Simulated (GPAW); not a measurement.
# Optical spectrum of KSrCl3 (model structure), level by level

Settings are changed, step by step, from a base run on KSrCl3 (model structure). The structure is a model built here, which may or may not match a known phase. It was built so: All Ca replaced by Sr and F replaced by Cl in the Pm-3m structure of KCaF3. The cell given below was relaxed beforehand with the unnamed code.

Method: DFT, RPBE, plane-wave PAW (GPAW data sets), scalar-relativistic, RPA, optical limit, in GPAW 26.7.0.

Most raw output is cut from this account.

### 1. The structure

The structure is cubic, space group Pm-3m (No. 221). The conventional cell has a = 5.787 Å, b = 5.787 Å, c = 5.787 Å, α = 90.00°, β = 90.00°, γ = 90.00°. Nearest to Sr lie 6 Cl at 2.89 Å. Nearest to K lie 12 Cl at 4.09 Å. Nearest to Cl lie 2 Sr at 2.89 Å. All Ca replaced by Sr and F replaced by Cl in the Pm-3m structure of KCaF3. Farther neighbours and most contacts between anions are not listed.

### 2. Ground state

First the ground state: is it a metal or has it a gap?

This step: DFT, RPBE, plane-wave PAW (GPAW data sets), scalar-relativistic, ground state (GPAW 26.7.0).

The input, gs.py:

```python
from ase import Atoms
from ase.dft.bandgap import bandgap
from gpaw import GPAW, PW, FermiDirac

atoms = Atoms(['Sr', 'K', 'Cl', 'Cl', 'Cl'],
              cell=[[5.78671591, 0.00000000, 0.00000000],
                    [0.00000000, 5.78671591, 0.00000000],
                    [0.00000000, 0.00000000, 5.78671591]],
              scaled_positions=[[1.00000000, 0.00000000, 0.00000000],
                                [0.50000000, 0.50000000, 0.50000000],
                                [0.50000000, 0.00000000, 0.00000000],
                                [1.00000000, 0.00000000, 0.50000000],
                                [1.00000000, 0.50000000, 0.00000000]],
              pbc=[True, True, True])
atoms.calc = GPAW(mode=PW(500), xc='RPBE', kpts={'size': (4, 4, 4), 'gamma': True},
                  occupations=FermiDirac(0.05), maxiter=150, txt='gs.txt')
print('energy (eV)', atoms.get_potential_energy())
print('Fermi level (eV)', atoms.calc.get_fermi_level())
print('valence electrons', atoms.calc.get_number_of_electrons())
print('gap (eV)', bandgap(atoms.calc, output=None)[0])
print('direct gap (eV)', bandgap(atoms.calc, direct=True, output=None)[0])
atoms.calc.write('gs.gpw')
```

Run with:

```sh
OMP_NUM_THREADS=1 python gs.py
```

Run time: 15 s. Hardware: 1 thread of Arm Neoverse V2, shared host; peak memory 0.2 GiB.

Read-outs, printed or worked out from the files:

```
energy                 : -18.55 eV
Fermi energy           : 0.9062 eV
gap on the k-mesh      : 4.564 eV
direct gap on the mesh : 4.794 eV
electrons              : 40
```

There is a gap, 4.56 eV on this mesh (points off the mesh can give less), so no carriers' term is needed.

### 3. Bands for the response

At the fixed density, many empty bands are solved on the mesh of the response, since the spectrum sums over them.

This step: DFT, RPBE, plane-wave PAW (GPAW data sets), scalar-relativistic, bands at fixed density (GPAW 26.7.0).

The input, nscf.py:

```python
from ase.dft.bandgap import bandgap
from gpaw import GPAW, FermiDirac

calc = GPAW('gs.gpw').fixed_density(kpts={'size': (6, 6, 6), 'gamma': True}, nbands=55, convergence={'bands': 49},
                                    occupations=FermiDirac(0.001), txt='nscf.txt')
print('gap (eV)', bandgap(calc, output=None)[0])
print('direct gap (eV)', bandgap(calc, direct=True, output=None)[0])
calc.write('full.gpw', mode='all')
```

Run with:

```sh
OMP_NUM_THREADS=1 python nscf.py
```

Run time: 1.9 min. Hardware: 1 thread; peak memory 0.3 GiB.

### 4. Dielectric function, RPA

Local fields let the induced charge screen the field inside the cell, which as a rule lowers ε, most along directions where the density is uneven.

This step: DFT, RPBE, plane-wave PAW (GPAW data sets), scalar-relativistic, RPA, optical limit (GPAW 26.7.0).

The input, df.py:

```python
from gpaw.response.df import DielectricFunction

df = DielectricFunction('full.gpw', frequencies={'type': 'nonlinear', 'domega0': 0.03, 'omega2': 8},
                        ecut=30,
                        eta=0.05,
                        nbands=49,
                        txt='df.txt')
for direction in ['x']:
    df.get_dielectric_function(xc='RPA', direction=direction, filename=f'df_{direction}.csv')
```

Run with:

```sh
OMP_NUM_THREADS=1 python df.py
```

Elapsed: 15 s, on 1 thread; peak memory 0.4 GiB.

This step gave:

- electronic dielectric constant ε∞, mean over x, y and z (by symmetry where fewer were run): 2.099

The Im ε, E ∥ x has structure finer than the step of the table below, so its rows give means over 0.25 eV, whole bins alone (the curve runs from 0 to 10.4 eV). Peaks (eV: height): 5.969: 0.934, 6.985: 2.11, 7.554: 3.45, 8.959: 2.41, 9.617: 2.64.

Sum at mesh points, not converged in k; values under the direct gap are tails of Lorentzian lines. The Im ε, E ∥ x by photon energy; means over each step:

| photon energy (eV) | Im ε, E ∥ x |
| --- | --- |
| 0.25 | 3.3e-4 |
| 0.50 | 6.6e-4 |
| 0.75 | 0.00100 |
| 1.00 | 0.00136 |
| 1.25 | 0.00173 |
| 1.50 | 0.00213 |
| 1.75 | 0.00257 |
| 2.00 | 0.00305 |
| 2.25 | 0.00359 |
| 2.50 | 0.00420 |
| 2.75 | 0.00491 |
| 3.00 | 0.00575 |
| 3.25 | 0.00677 |
| 3.50 | 0.00806 |
| 3.75 | 0.00977 |
| 4.00 | 0.0122 |
| 4.25 | 0.0161 |
| 4.50 | 0.0254 |
| 4.75 | 0.0898 |
| 5.00 | 0.244 |
| 5.25 | 0.448 |
| 5.50 | 0.420 |
| 5.75 | 0.500 |
| 6.00 | 0.767 |
| 6.25 | 0.536 |
| 6.50 | 0.694 |
| 6.75 | 0.946 |
| 7.00 | 1.84 |
| 7.25 | 2.29 |
| 7.50 | 3.14 |
| 7.75 | 2.19 |
| 8.00 | 1.70 |
| 8.25 | 1.62 |
| 8.50 | 1.29 |
| 8.75 | 1.47 |
| 9.00 | 2.08 |
| 9.25 | 1.85 |
| 9.50 | 2.34 |
| 9.75 | 2.12 |
| 10.00 | 1.27 |
| 10.25 | 0.903 |

### 5. Bootstrap kernel with scissors of 0.5 eV

The bootstrap kernel takes its long-range strength from the dielectric function itself, with no typed parameter.

This step: DFT, RPBE, plane-wave PAW (GPAW data sets), scalar-relativistic, linear-response TDDFT with the bootstrap kernel, optical limit (GPAW 26.7.0).

Edit df.py of step 4 so:

```diff
@@ -6,4 +6,5 @@
                         nbands=49,
+                        eshift=0.5,
                         txt='df.txt')
 for direction in ['x']:
-    df.get_dielectric_function(xc='RPA', direction=direction, filename=f'df_{direction}.csv')
+    df.get_dielectric_function(xc='Bootstrap', direction=direction, filename=f'df_{direction}.csv')
```

Run with:

```sh
OMP_NUM_THREADS=1 python df.py
```

It took 15 s on 1 thread; peak memory 0.4 GiB.

Read-outs, printed or worked out from the files:

| Property | Result |
| --- | --- |
| electronic dielectric constant ε∞, mean over x, y and z (by symmetry where fewer were run) | 2.631 |

The Im ε has structure finer than the step of the table below, so its rows give means over 0.25 eV, whole bins alone (the curve runs from 0 to 10.4 eV). Peaks (eV: height): base run 5.969: 0.934, 6.985: 2.11, 7.554: 3.45, 8.959: 2.41, 9.617: 2.64; bootstrap kernel with scissors of 0.5 eV 6.334: 4.26, 7.267: 9.23, 7.670: 5.44, 9.350: 3.01.

The runs together. The Im ε by photon energy; means over each step:

| photon energy (eV) | base run | bootstrap kernel with scissors of 0.5 eV |
| --- | --- | --- |
| 0.25 | 3.3e-4 | 6.4e-4 |
| 0.50 | 6.6e-4 | 0.00128 |
| 0.75 | 0.00100 | 0.00194 |
| 1.00 | 0.00136 | 0.00264 |
| 1.25 | 0.00173 | 0.00338 |
| 1.50 | 0.00213 | 0.00417 |
| 1.75 | 0.00257 | 0.00504 |
| 2.00 | 0.00305 | 0.00601 |
| 2.25 | 0.00359 | 0.00710 |
| 2.50 | 0.00420 | 0.00834 |
| 2.75 | 0.00491 | 0.00980 |
| 3.00 | 0.00575 | 0.0115 |
| 3.25 | 0.00677 | 0.0136 |
| 3.50 | 0.00806 | 0.0162 |
| 3.75 | 0.00977 | 0.0196 |
| 4.00 | 0.0122 | 0.0241 |
| 4.25 | 0.0161 | 0.0303 |
| 4.50 | 0.0254 | 0.0400 |
| 4.75 | 0.0898 | 0.0567 |
| 5.00 | 0.244 | 0.0990 |
| 5.25 | 0.448 | 0.402 |
| 5.50 | 0.420 | 1.25 |
| 5.75 | 0.500 | 2.15 |
| 6.00 | 0.767 | 1.84 |
| 6.25 | 0.536 | 3.02 |
| 6.50 | 0.694 | 2.96 |
| 6.75 | 0.946 | 3.32 |
| 7.00 | 1.84 | 4.75 |
| 7.25 | 2.29 | 7.87 |
| 7.50 | 3.14 | 4.69 |
| 7.75 | 2.19 | 4.22 |
| 8.00 | 1.70 | 2.44 |
| 8.25 | 1.62 | 1.70 |
| 8.50 | 1.29 | 1.78 |
| 8.75 | 1.47 | 1.77 |
| 9.00 | 2.08 | 1.62 |
| 9.25 | 1.85 | 2.51 |
| 9.50 | 2.34 | 2.06 |
| 9.75 | 2.12 | 1.97 |
| 10.00 | 1.27 | 1.79 |
| 10.25 | 0.903 | 1.13 |

ε∞ goes from 2.10 to 2.63, at about the same cost with the bands' step included (this step alone took 15 s, against 15 s). Kernel and scissors change together here, so their effects are mixed.

### 6. ALDA kernel

The adiabatic LDA kernel adds short-range exchange and correlation to the response; in crystals it binds no excitons.

This step: DFT, RPBE, plane-wave PAW (GPAW data sets), scalar-relativistic, linear-response TDDFT with the ALDA kernel, optical limit (GPAW 26.7.0).

The input, df.py:

```python
from gpaw.response.df import DielectricFunction

df = DielectricFunction('full.gpw', frequencies={'type': 'nonlinear', 'domega0': 0.03, 'omega2': 8},
                        ecut=30,
                        eta=0.05,
                        nbands=49,
                        txt='df.txt')
for direction in ['x']:
    df.get_dielectric_function(xc='ALDA', direction=direction, filename=f'df_{direction}.csv')
```

Run with:

```sh
OMP_NUM_THREADS=1 python df.py
```

Run time: 19 s. Hardware: 1 thread; peak memory 0.9 GiB.

Read-outs, printed or worked out from the files:

```
electronic dielectric constant ε∞, mean over x, y and z (by symmetry where fewer were run) : 2.280
```

The Im ε has structure finer than the step of the table below, so its rows give means over 0.25 eV, whole bins alone (the curve runs from 0 to 10.4 eV). Peaks (eV: height): base run 5.969: 0.934, 6.985: 2.11, 7.554: 3.45, 8.959: 2.41, 9.617: 2.64; ALDA kernel 5.918: 1.16, 6.930: 2.91, 7.496: 4.05, 8.895: 2.94, 9.617: 2.86.

The runs together. The Im ε by photon energy; means over each step:

| photon energy (eV) | base run | ALDA kernel |
| --- | --- | --- |
| 0.25 | 3.3e-4 | 4.0e-4 |
| 0.50 | 6.6e-4 | 8.0e-4 |
| 0.75 | 0.00100 | 0.00122 |
| 1.00 | 0.00136 | 0.00165 |
| 1.25 | 0.00173 | 0.00210 |
| 1.50 | 0.00213 | 0.00259 |
| 1.75 | 0.00257 | 0.00312 |
| 2.00 | 0.00305 | 0.00371 |
| 2.25 | 0.00359 | 0.00436 |
| 2.50 | 0.00420 | 0.00510 |
| 2.75 | 0.00491 | 0.00597 |
| 3.00 | 0.00575 | 0.00700 |
| 3.25 | 0.00677 | 0.00824 |
| 3.50 | 0.00806 | 0.00982 |
| 3.75 | 0.00977 | 0.0119 |
| 4.00 | 0.0122 | 0.0148 |
| 4.25 | 0.0161 | 0.0196 |
| 4.50 | 0.0254 | 0.0305 |
| 4.75 | 0.0898 | 0.104 |
| 5.00 | 0.244 | 0.285 |
| 5.25 | 0.448 | 0.535 |
| 5.50 | 0.420 | 0.505 |
| 5.75 | 0.500 | 0.649 |
| 6.00 | 0.767 | 0.939 |
| 6.25 | 0.536 | 0.695 |
| 6.50 | 0.694 | 0.860 |
| 6.75 | 0.946 | 1.29 |
| 7.00 | 1.84 | 2.56 |
| 7.25 | 2.29 | 3.19 |
| 7.50 | 3.14 | 3.74 |
| 7.75 | 2.19 | 2.24 |
| 8.00 | 1.70 | 1.83 |
| 8.25 | 1.62 | 1.82 |
| 8.50 | 1.29 | 1.47 |
| 8.75 | 1.47 | 1.83 |
| 9.00 | 2.08 | 2.58 |
| 9.25 | 1.85 | 2.27 |
| 9.50 | 2.34 | 2.62 |
| 9.75 | 2.12 | 2.15 |
| 10.00 | 1.27 | 1.23 |
| 10.25 | 0.903 | 0.940 |

ε∞ goes from 2.10 to 2.28, at about the same cost with the bands' step included (this step alone took 19 s, against 15 s).

### 7. Local-field cutoff, 100 eV

Local fields come from the short-wavelength part of the response; the cutoff sets how many plane waves describe it.

This step: DFT, RPBE, plane-wave PAW (GPAW data sets), scalar-relativistic, RPA, optical limit (GPAW 26.7.0).

The input, df.py:

```python
from gpaw.response.df import DielectricFunction

df = DielectricFunction('full.gpw', frequencies={'type': 'nonlinear', 'domega0': 0.03, 'omega2': 8},
                        ecut=100,
                        eta=0.05,
                        nbands=49,
                        txt='df.txt')
for direction in ['x']:
    df.get_dielectric_function(xc='RPA', direction=direction, filename=f'df_{direction}.csv')
```

Run with:

```sh
OMP_NUM_THREADS=1 python df.py
```

Run time: 79 s. Hardware: 1 thread; peak memory 4.7 GiB.

Numbers from this step:

* electronic dielectric constant ε∞, mean over x, y and z (by symmetry where fewer were run): 2.077

The Im ε has structure finer than the step of the table below, so its rows give means over 0.5 eV, whole bins alone (the curve runs from 0 to 10.4 eV). Peaks (eV: height): base run 5.97: 0.934, 6.99: 2.11, 7.55: 3.45, 8.96: 2.41, 9.62: 2.64; local-field cutoff, 100 eV 5.97: 0.930, 6.99: 2.12, 7.55: 3.66, 8.96: 2.17, 9.68: 2.61.

The runs together. Table of Im ε by photon energy; means over each step:

| photon energy (eV) | base run | local-field cutoff, 100 eV |
| --- | --- | --- |
| 0.5 | 6.6e-4 | 6.5e-4 |
| 1.0 | 0.00136 | 0.00135 |
| 1.5 | 0.00214 | 0.00212 |
| 2.0 | 0.00306 | 0.00302 |
| 2.5 | 0.00421 | 0.00416 |
| 3.0 | 0.00577 | 0.00570 |
| 3.5 | 0.00811 | 0.00801 |
| 4.0 | 0.0124 | 0.0122 |
| 4.5 | 0.0319 | 0.0310 |
| 5.0 | 0.244 | 0.231 |
| 5.5 | 0.440 | 0.425 |
| 6.0 | 0.643 | 0.633 |
| 6.5 | 0.706 | 0.705 |
| 7.0 | 1.68 | 1.65 |
| 7.5 | 2.84 | 2.96 |
| 8.0 | 1.75 | 1.91 |
| 8.5 | 1.36 | 1.32 |
| 9.0 | 1.89 | 1.73 |
| 9.5 | 2.27 | 2.02 |
| 10.0 | 1.32 | 1.47 |

ε∞ goes from 2.10 to 2.08, at 1.5 times the base run's time with the bands' step included (this step alone took 79 s, against 15 s).

### 8. Coarser mesh, 2×2×2

The spectrum is a sum over the zone, so the mesh is the first thing to converge.

This step: DFT, RPBE, plane-wave PAW (GPAW data sets), scalar-relativistic, bands at fixed density (GPAW 26.7.0).

Edit nscf.py of step 3 so:

```diff
@@ -3,3 +3,3 @@
 
-calc = GPAW('gs.gpw').fixed_density(kpts={'size': (6, 6, 6), 'gamma': True}, nbands=55, convergence={'bands': 49},
+calc = GPAW('gs.gpw').fixed_density(kpts={'size': (2, 2, 2), 'gamma': True}, nbands=55, convergence={'bands': 49},
                                     occupations=FermiDirac(0.001), txt='nscf.txt')
```

Run with:

```sh
OMP_NUM_THREADS=1 python nscf.py
```

It took 27 s on 1 thread; peak memory 0.21 GiB.

Against step 3 (now k-mesh 2×2×2), the gap on the k-mesh stays at 4.56 eV.

### 9. Dielectric function on the coarser mesh, 2×2×2

This step: DFT, RPBE, plane-wave PAW (GPAW data sets), scalar-relativistic, RPA, optical limit (GPAW 26.7.0).

Edit df.py of step 7 so:

```diff
@@ -3,3 +3,3 @@
 df = DielectricFunction('full.gpw', frequencies={'type': 'nonlinear', 'domega0': 0.03, 'omega2': 8},
-                        ecut=100,
+                        ecut=30,
                         eta=0.05,
```

Run with:

```sh
OMP_NUM_THREADS=1 python df.py
```

Run time: 5.2 s. Hardware: 1 thread; peak memory 0.4 GiB.

Numbers from this step:

* electronic dielectric constant ε∞, mean over x, y and z (by symmetry where fewer were run): 2.176

The sum runs over mesh points 0.54 Å⁻¹ apart with no interpolation, so peaks are partly noise of the mesh and static values carry its error.

The Im ε has structure finer than the step of the table below, so its rows give means over 0.5 eV, whole bins alone (the curve runs from 0 to 10.4 eV). Peaks (eV: height): base run 5.97: 0.934, 6.99: 2.11, 7.55: 3.45, 8.96: 2.41, 9.62: 2.64; dielectric function on the coarser mesh, 2×2×2 4.79: 2.68, 6.66: 6.13, 7.32: 2.56, 8.21: 5.86, 9.28: 7.79, 10.17: 1.98.

The runs together. Im ε against photon energy; means over each step:

| photon energy (eV) | base run | dielectric function on the coarser mesh, 2×2×2 |
| --- | --- | --- |
| 0.5 | 6.6e-4 | 7.8e-4 |
| 1.0 | 0.00136 | 0.00162 |
| 1.5 | 0.00214 | 0.00257 |
| 2.0 | 0.00306 | 0.00373 |
| 2.5 | 0.00421 | 0.00526 |
| 3.0 | 0.00577 | 0.00752 |
| 3.5 | 0.00811 | 0.0116 |
| 4.0 | 0.0124 | 0.0227 |
| 4.5 | 0.0319 | 0.256 |
| 5.0 | 0.244 | 0.677 |
| 5.5 | 0.440 | 0.0698 |
| 6.0 | 0.643 | 0.106 |
| 6.5 | 0.706 | 2.36 |
| 7.0 | 1.68 | 1.48 |
| 7.5 | 2.84 | 1.84 |
| 8.0 | 1.75 | 2.70 |
| 8.5 | 1.36 | 1.81 |
| 9.0 | 1.89 | 2.71 |
| 9.5 | 2.27 | 2.39 |
| 10.0 | 1.32 | 1.02 |

ε∞ goes from 2.10 to 2.18, in 25 % of the base run's time with the bands' step included (this step alone took 5.2 s, against 15 s).

### 10. Cost and result

Times include the step that made the bands; memory is that of the last step alone.

Times are for 1 thread of Arm Neoverse V2, shared host. The series side by side:

| no. | run | electronic dielectric constant ε∞, mean over x, y and z (by symmetry where fewer were run) | time | memory (GiB) |
| --- | --- | --- | --- | --- |
| 1 | dielectric function, RPA | 2.099 | 2.2 min | 0.4 |
| 2 | bootstrap kernel with scissors of 0.5 eV | 2.631 | 2.2 min | 0.4 |
| 3 | ALDA kernel | 2.280 | 2.2 min | 0.9 |
| 4 | local-field cutoff, 100 eV | 2.077 | 3.2 min | 4.7 |
| 5 | dielectric function on the coarser mesh, 2×2×2 | 2.176 | 32 s | 0.4 |

### 11. Outcome

```
electronic dielectric constant ε∞, mean over x, y and z (by symmetry where fewer were run) (RPA) : 2.10
```

What this shows: ε∞ moves most in “bootstrap kernel with scissors of 0.5 eV” (+25 %), “ALDA kernel” (+9 %) and “dielectric function on the coarser mesh, 2×2×2” (+4 %). On the mesh the gap is 4.56 eV and the least direct gap 4.79 eV, so on this mesh the band edges lie at different points. Across the runs of step 10 the electronic dielectric constant ε∞, mean over x, y and z (by symmetry where fewer were run) runs from 2.08 (local-field cutoff, 100 eV) to 2.63 (bootstrap kernel with scissors of 0.5 eV), while the wall time spans a factor of 6.0. In the base spectrum excitons and phonon-assisted transitions are missing; RPBE gaps are as a rule too small, which pulls the onset down and ε∞ up. Long-range and bootstrap kernels model the attraction of electron and hole only roughly. The curves end at 10 eV, about where the summed bands run out. In the base run the sum runs over mesh points 0.18 Å⁻¹ apart with no interpolation, so peaks are partly noise of the mesh and static values carry its error.

[Machine, clock and banner lines and Python warnings are left out of the logs.]

[Logs are printed without paths, hosts, clocks, repeated set-up lines and the standing remarks that a program may print on its own settings, such as how far it seeks lower states.]

[Hosts, paths, dates, database ids (printed as entryN), source tags and the programs' standing remarks are cut or masked in the printed files.]
